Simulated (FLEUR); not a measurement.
# TiCo3: energy against a fixed spin moment, part 2 of 2

How stiff is the moment of TiCo3, and are there other minima?

FLEUR MaX-R8.1; PBE; all-electron FLAPW, Dirac cores, scalar-relativistic bands.

So far, magnetization (μB): step 2 (unconstrained state) 2.63.

## 4. Moment fixed at 2.769 μB

Two Fermi energies hold the total moment; the run starts from the free run's density.

Input file inp.xml:

```
<?xml version="1.0" encoding="UTF-8" standalone="no"?>
<fleurInput fleurInputVersion="0.39">
   <comment>
      TiCo3
   </comment>
   <calculationSetup>
      <cutoffs Kmax="3.6" Gmax="10.8" GmaxXC="10.8" numbands="0"/>
      <scfLoop itmax="120" minDistance="0.00002" maxIterBroyd="15" imix="Anderson" alpha="0.05" precondParam="0.0" spinf="2.0" sdNocoIR="T"/>
      <coreElectrons ctail="T" frcor="F" kcrel="0" coretail_lmax="0"/>
      <xcFunctional name="pbe" relativisticCorrections="F"/>
      <magnetism jspins="2" fixed_moment="2.769"/>
      <soc l_soc="F" theta="0.0" phi="0.0" spav="F"/>
      <expertModes spex="0" secvar="F"/>
      <geometryOptimization l_f="F" forcealpha="1.0" forcemix="BFGS" epsdisp="0.00001" epsforce="0.00001"/>
      <ldaU l_linMix="F" mixParam="0.05" spinf="1.0"/>
   </calculationSetup>
   <cell>
      <bzIntegration valenceElectrons="63.0" mode="hist" fermiSmearingEnergy="0.00183747">
         <kPointListSelection listName="default-1"/>
         <xi:include xmlns:xi="http://www.w3.org/2001/XInclude" href="kpts.xml"> </xi:include>
      </bzIntegration>
      <xi:include xmlns:xi="http://www.w3.org/2001/XInclude" href="sym.xml"> </xi:include>
      <bulkLattice scale="1.0">
         <bravaisMatrix>
            <row-1>    6.7482119909465998     0.0000000000000000     0.0000000000000000</row-1>
            <row-2>    0.0000000000000000     6.7482119909465998     0.0000000000000000</row-2>
            <row-3>    0.0000000000000000     0.0000000000000000     6.7482119909465998</row-3>
         </bravaisMatrix>
      </bulkLattice>
   </cell>
   <atomSpecies>
      <species name="Titanium (Ti)" element="Ti" atomicNumber="22">
         <mtSphere radius="2.33" gridPoints="771" logIncrement="0.016"/>
         <atomicCutoffs lmax="8" lnonsphr="6"/>
         <electronConfig flipSpins="F">
            <coreConfig>(1s1/2) (2s1/2) (2p1/2) (2p3/2)</coreConfig>
            <valenceConfig>(3s1/2) (3p1/2) (3p3/2) (4s1/2) (3d3/2) (3d5/2)</valenceConfig>
            <stateOccupation state="(3d3/2)" spinUp="0.400000" spinDown="0.400000"/>
            <stateOccupation state="(3d5/2)" spinUp="0.600000" spinDown="0.600000"/>
         </electronConfig>
         <energyParameters s="4" p="4" d="3" f="4"/>
         <lo type="SCLO" l="0" n="3" eDeriv="0"/>
         <lo type="SCLO" l="1" n="3" eDeriv="0"/>
      </species>
      <species name="Cobalt (Co2.000" element="Co" atomicNumber="27">
         <mtSphere radius="2.33" gridPoints="771" logIncrement="0.016"/>
         <atomicCutoffs lmax="8" lnonsphr="6"/>
         <electronConfig flipSpins="F">
            <coreConfig>(1s1/2) (2s1/2) (2p1/2) (2p3/2)</coreConfig>
            <valenceConfig>(3s1/2) (3p1/2) (3p3/2) (4s1/2) (3d3/2) (3d5/2)</valenceConfig>
            <stateOccupation state="(3d3/2)" spinUp="1.5" spinDown="1.3"/>
            <stateOccupation state="(3d5/2)" spinUp="3.0" spinDown="1.2"/>
         </electronConfig>
         <energyParameters s="4" p="4" d="3" f="4"/>
         <lo type="SCLO" l="0" n="3" eDeriv="0"/>
         <lo type="SCLO" l="1" n="3" eDeriv="0"/>
      </species>
   </atomSpecies>
   <atomGroups>
      <atomGroup species="Titanium (Ti)">
         <relPos label="                   1">.0000000000 .0000000000 .0000000000</relPos>
         <force calculate="T" relaxXYZ="TTT"/>
      </atomGroup>
      <atomGroup species="Cobalt (Co2.000">
         <relPos label="                   2">.0000000000 1.000/2.000 1.000/2.000</relPos>
         <relPos label="                   3">1.000/2.000 .0000000000 1.000/2.000</relPos>
         <relPos label="                   4">1.000/2.000 1.000/2.000 .0000000000</relPos>
         <force calculate="T" relaxXYZ="TTT"/>
      </atomGroup>
   </atomGroups>
   <output dos="F" band="F" slice="F">
      <bandDOS minEnergy="-.5*Htr" maxEnergy="0.5*Htr" sigma="0.015" storeEVData="T"/>
      <plotting iplot="0" polar="F">
         <plot TwoD="T" vec1="  1.0  0.0  0.0" vec2="  0.0  1.0  0.0" vec3="  0.0  0.0  1.0" zero="  0.0  0.0  0.0" file="plot"/>
      </plotting>
      <moessbauerParams electricFieldGradient="F" isomerShift="F" coreHyperfine="F" valenceHyperfine="F"/>
   </output>
</fleurInput>
```

The run is started by

```sh
$ OMP_NUM_THREADS=1 mpirun -n 4 fleur_MPI > fleur.log
```

Output:

```text
[banner, memory and clock lines left out]
Welcome to FLEUR        (www.flapw.de)
      MaX-Release 8.1          (www.max-centre.eu)

 ========== k-point set info ==========
 Selected k-point list: default-1
 k-point list type: mesh
 10 x 10 x 10
 Number of k points: 56

 [... set-up left out ...]
 Iteration:     1   Distance:       1.18826743 me/bohr^3
 Iteration:     2   Distance:       1.12900803 me/bohr^3
 Iteration:     3   Distance:       0.79505880 me/bohr^3
 Iteration:     4   Distance:       0.11726647 me/bohr^3
 Iteration:     5   Distance:       0.08007575 me/bohr^3
 Iteration:     6   Distance:       0.12281521 me/bohr^3
 Iteration:     7   Distance:       0.04859329 me/bohr^3
 Iteration:     8   Distance:       0.01875811 me/bohr^3
 Iteration:     9   Distance:       0.00704742 me/bohr^3
 Iteration:    10   Distance:       0.00192074 me/bohr^3
 Iteration:    11   Distance:       0.00099124 me/bohr^3
 Iteration:    12   Distance:       0.00032537 me/bohr^3
 Iteration:    13   Distance:       0.00040515 me/bohr^3
 Iteration:    14   Distance:       0.00078862 me/bohr^3
 Iteration:    15   Distance:       0.00001984 me/bohr^3

 ********************************************************************
 Run finished successfully
 Stop message:
   all done
 ********************************************************************

--- out.xml (last complete iteration) ---
<iteration numberForCurrentRun="   15" overallNumber="   44">
         [... left out ...]
         <bandgap value="0.0025565707" units="eV"/>
         <sumValenceSingleParticleEnergies value="-24.6909361378" units="Htr"/>
         <bandgap value="0.0008728621" units="eV"/>
         <sumValenceSingleParticleEnergies value="-49.4723935328" units="Htr"/>
         <FermiEnergy value="0.3769796988" units="Htr"/>
         <FixedTotalMoment fermiEnergyUp="0.3866099145" fermiEnergyDown="0.3769796988" units="Htr"/>
         [... left out ...]
         <magneticMomentsInMTSpheres units="muBohr">
            <globalMagMoment atomType="1" vec="0.00000   0.00000  -0.37622"/>
            <globalMagMoment atomType="2" vec="0.00000   0.00000   1.10173"/>
         </magneticMomentsInMTSpheres>
         [... left out ...]
         <totalEnergy value="    -5034.2818657437" units="Htr">
            <sumOfEigenvalues value="    -2900.3342417125">
               <coreElectrons value="-2850.8618481797"/>
               <valenceElectrons value="-49.4723935328"/>
            </sumOfEigenvalues>
         [... left out ...]
            <freeEnergy value="-5034.2830715522"/>
            <extrapolationTo0K value="-5034.2824686480"/>
         </totalEnergy>
         <densityConvergence units="me/bohr^3">
            <chargeDensity spin="1" distance="0.0000126051"/>
            <chargeDensity spin="2" distance="0.0000136342"/>
            <overallChargeDensity distance="0.0000198384"/>
            <spinDensity distance="0.0000172046"/>
         </densityConvergence>
      </iteration>
```

Elapsed: 15 s, on 4 MPI ranks of Intel Xeon 6975P-C (Granite Rapids), shared host; peak memory 0.24 GiB; 59 s of CPU time.

This step gave:

| Quantity | Value |
| --- | --- |
| magnetization | 2.769 μB |

Its energy lies +5.4 meV a cell from the free run's.

## 5. Moment fixed at 2.215 μB

inp.xml: that of step 4 with these lines changed.

```diff
@@ -10,3 +10,3 @@
       <xcFunctional name="pbe" relativisticCorrections="F"/>
-      <magnetism jspins="2" fixed_moment="2.769"/>
+      <magnetism jspins="2" fixed_moment="2.215"/>
       <soc l_soc="F" theta="0.0" phi="0.0" spav="F"/>
```

Output:

```text
[banner, memory and clock lines left out]
Welcome to FLEUR        (www.flapw.de)
      MaX-Release 8.1          (www.max-centre.eu)

 ========== k-point set info ==========
 Selected k-point list: default-1
 k-point list type: mesh
 10 x 10 x 10
 Number of k points: 56

 [... set-up left out ...]
 Iteration:     1   Distance:       4.40776500 me/bohr^3
 Iteration:     2   Distance:       4.25292395 me/bohr^3
 Iteration:     3   Distance:       2.53938330 me/bohr^3
 Iteration:     4   Distance:       0.61864781 me/bohr^3
 Iteration:     5   Distance:       0.46822569 me/bohr^3
[...]
<sumOfEigenvalues value="    -2900.3720575425">
               <coreElectrons value="-2850.8957351078"/>
               <valenceElectrons value="-49.4763224347"/>
            </sumOfEigenvalues>
         [... left out ...]
            <freeEnergy value="-5034.2829504608"/>
            <extrapolationTo0K value="-5034.2820870987"/>
         </totalEnergy>
         <densityConvergence units="me/bohr^3">
            <chargeDensity spin="1" distance="0.0000077293"/>
            <chargeDensity spin="2" distance="0.0000115853"/>
            <overallChargeDensity distance="0.0000173214"/>
            <spinDensity distance="0.0000093752"/>
         </densityConvergence>
      </iteration>
```

The job ended after 21 s (4 MPI ranks; peak memory 0.24 GiB; 83 s of CPU time).

Numbers from this step:

| Item | Value |
| --- | --- |
| magnetization | 2.215 μB |

Its energy lies +8.7 meV a cell from the free run's.

## 6. Moment fixed at 3.322 μB

inp.xml: that of step 5 with these lines changed.

```diff
@@ -10,3 +10,3 @@
       <xcFunctional name="pbe" relativisticCorrections="F"/>
-      <magnetism jspins="2" fixed_moment="2.215"/>
+      <magnetism jspins="2" fixed_moment="3.322"/>
       <soc l_soc="F" theta="0.0" phi="0.0" spav="F"/>
```

Output:

```text
[banner, memory and clock lines left out]
Welcome to FLEUR        (www.flapw.de)
      MaX-Release 8.1          (www.max-centre.eu)

 ========== k-point set info ==========
 Selected k-point list: default-1
 k-point list type: mesh
 10 x 10 x 10
 Number of k points: 56

 [... set-up left out ...]
 Iteration:     1   Distance:       5.22421803 me/bohr^3
 Iteration:     2   Distance:       4.90509741 me/bohr^3
 Iteration:     3   Distance:       4.24268593 me/bohr^3
 Iteration:     4   Distance:       0.37791957 me/bohr^3
 Iteration:     5   Distance:       0.34542087 me/bohr^3
[...]
<sumOfEigenvalues value="    -2900.4334312073">
               <coreElectrons value="-2850.8948015062"/>
               <valenceElectrons value="-49.5386297011"/>
            </sumOfEigenvalues>
         [... left out ...]
            <freeEnergy value="-5034.2737227798"/>
            <extrapolationTo0K value="-5034.2728663157"/>
         </totalEnergy>
         <densityConvergence units="me/bohr^3">
            <chargeDensity spin="1" distance="0.0000054181"/>
            <chargeDensity spin="2" distance="0.0000093131"/>
            <overallChargeDensity distance="0.0000109987"/>
            <spinDensity distance="0.0000105455"/>
         </densityConvergence>
      </iteration>
```

It took 20 s on 4 MPI ranks; peak memory 0.25 GiB.

Numbers from this step:

* magnetization: 3.322 μB

Its energy lies +259.8 meV a cell from the free run's.

## 7. E(M)

The other moments were run in the same way.

The energy over the lowest by total spin moment:

| total spin moment (μB a cell) | energy over the lowest (meV a cell) |
| --- | --- |
| 0.00 | 26.2 |
| 0.55 | 23.2 |
| 1.11 | 21.8 |
| 1.66 | 20.2 |
| 2.21 | 8.74 |
| 2.63 | 0 |
| 2.77 | 5.44 |
| 3.32 | 260 |
| 3.88 | 607 |
| 4.43 | 973 |

The moment, largest sphere moment by total spin moment:

| total spin moment (μB a cell) | moment, largest sphere moment (μB) |
| --- | --- |
| 0.00 | 0 |
| 0.55 | 0.220 |
| 1.11 | 0.435 |
| 1.66 | 0.660 |
| 2.21 | 0.889 |
| 2.63 | 1.06 |
| 2.77 | 1.10 |
| 3.32 | 1.23 |
| 3.88 | 1.35 |
| 4.43 | 1.49 |

## 8. Summary of results

```yaml
moment_of_the_free_run: 2.63 μB a cell
moment_of_the_lowest_point: 2.63 μB a cell
energy_of_the_spinless_run: 26.2 meV a cell over the lowest
```

In words: The lowest point lies 26.2 meV a cell under the spinless run, in free energy at a smearing of 0.05 eV. The point at zero is the spinless run. Opposed orders, which also have no total moment, were not run.

[Logs and program files are shortened in this print: banners, set-up blocks, solver, clock and traceback lines can be left out without a mark of their own.]

[Logs are printed without paths, hosts, clocks, repeated set-up lines and the standing remarks that a program may print on its own settings, such as how far it seeks lower states.]

[Hosts, paths, dates, database ids (printed as entryN), source tags and the programs' standing remarks are cut or masked in the printed files.]

[Where a cell is said to come from a database of computed structures, the database is the Materials Project.]
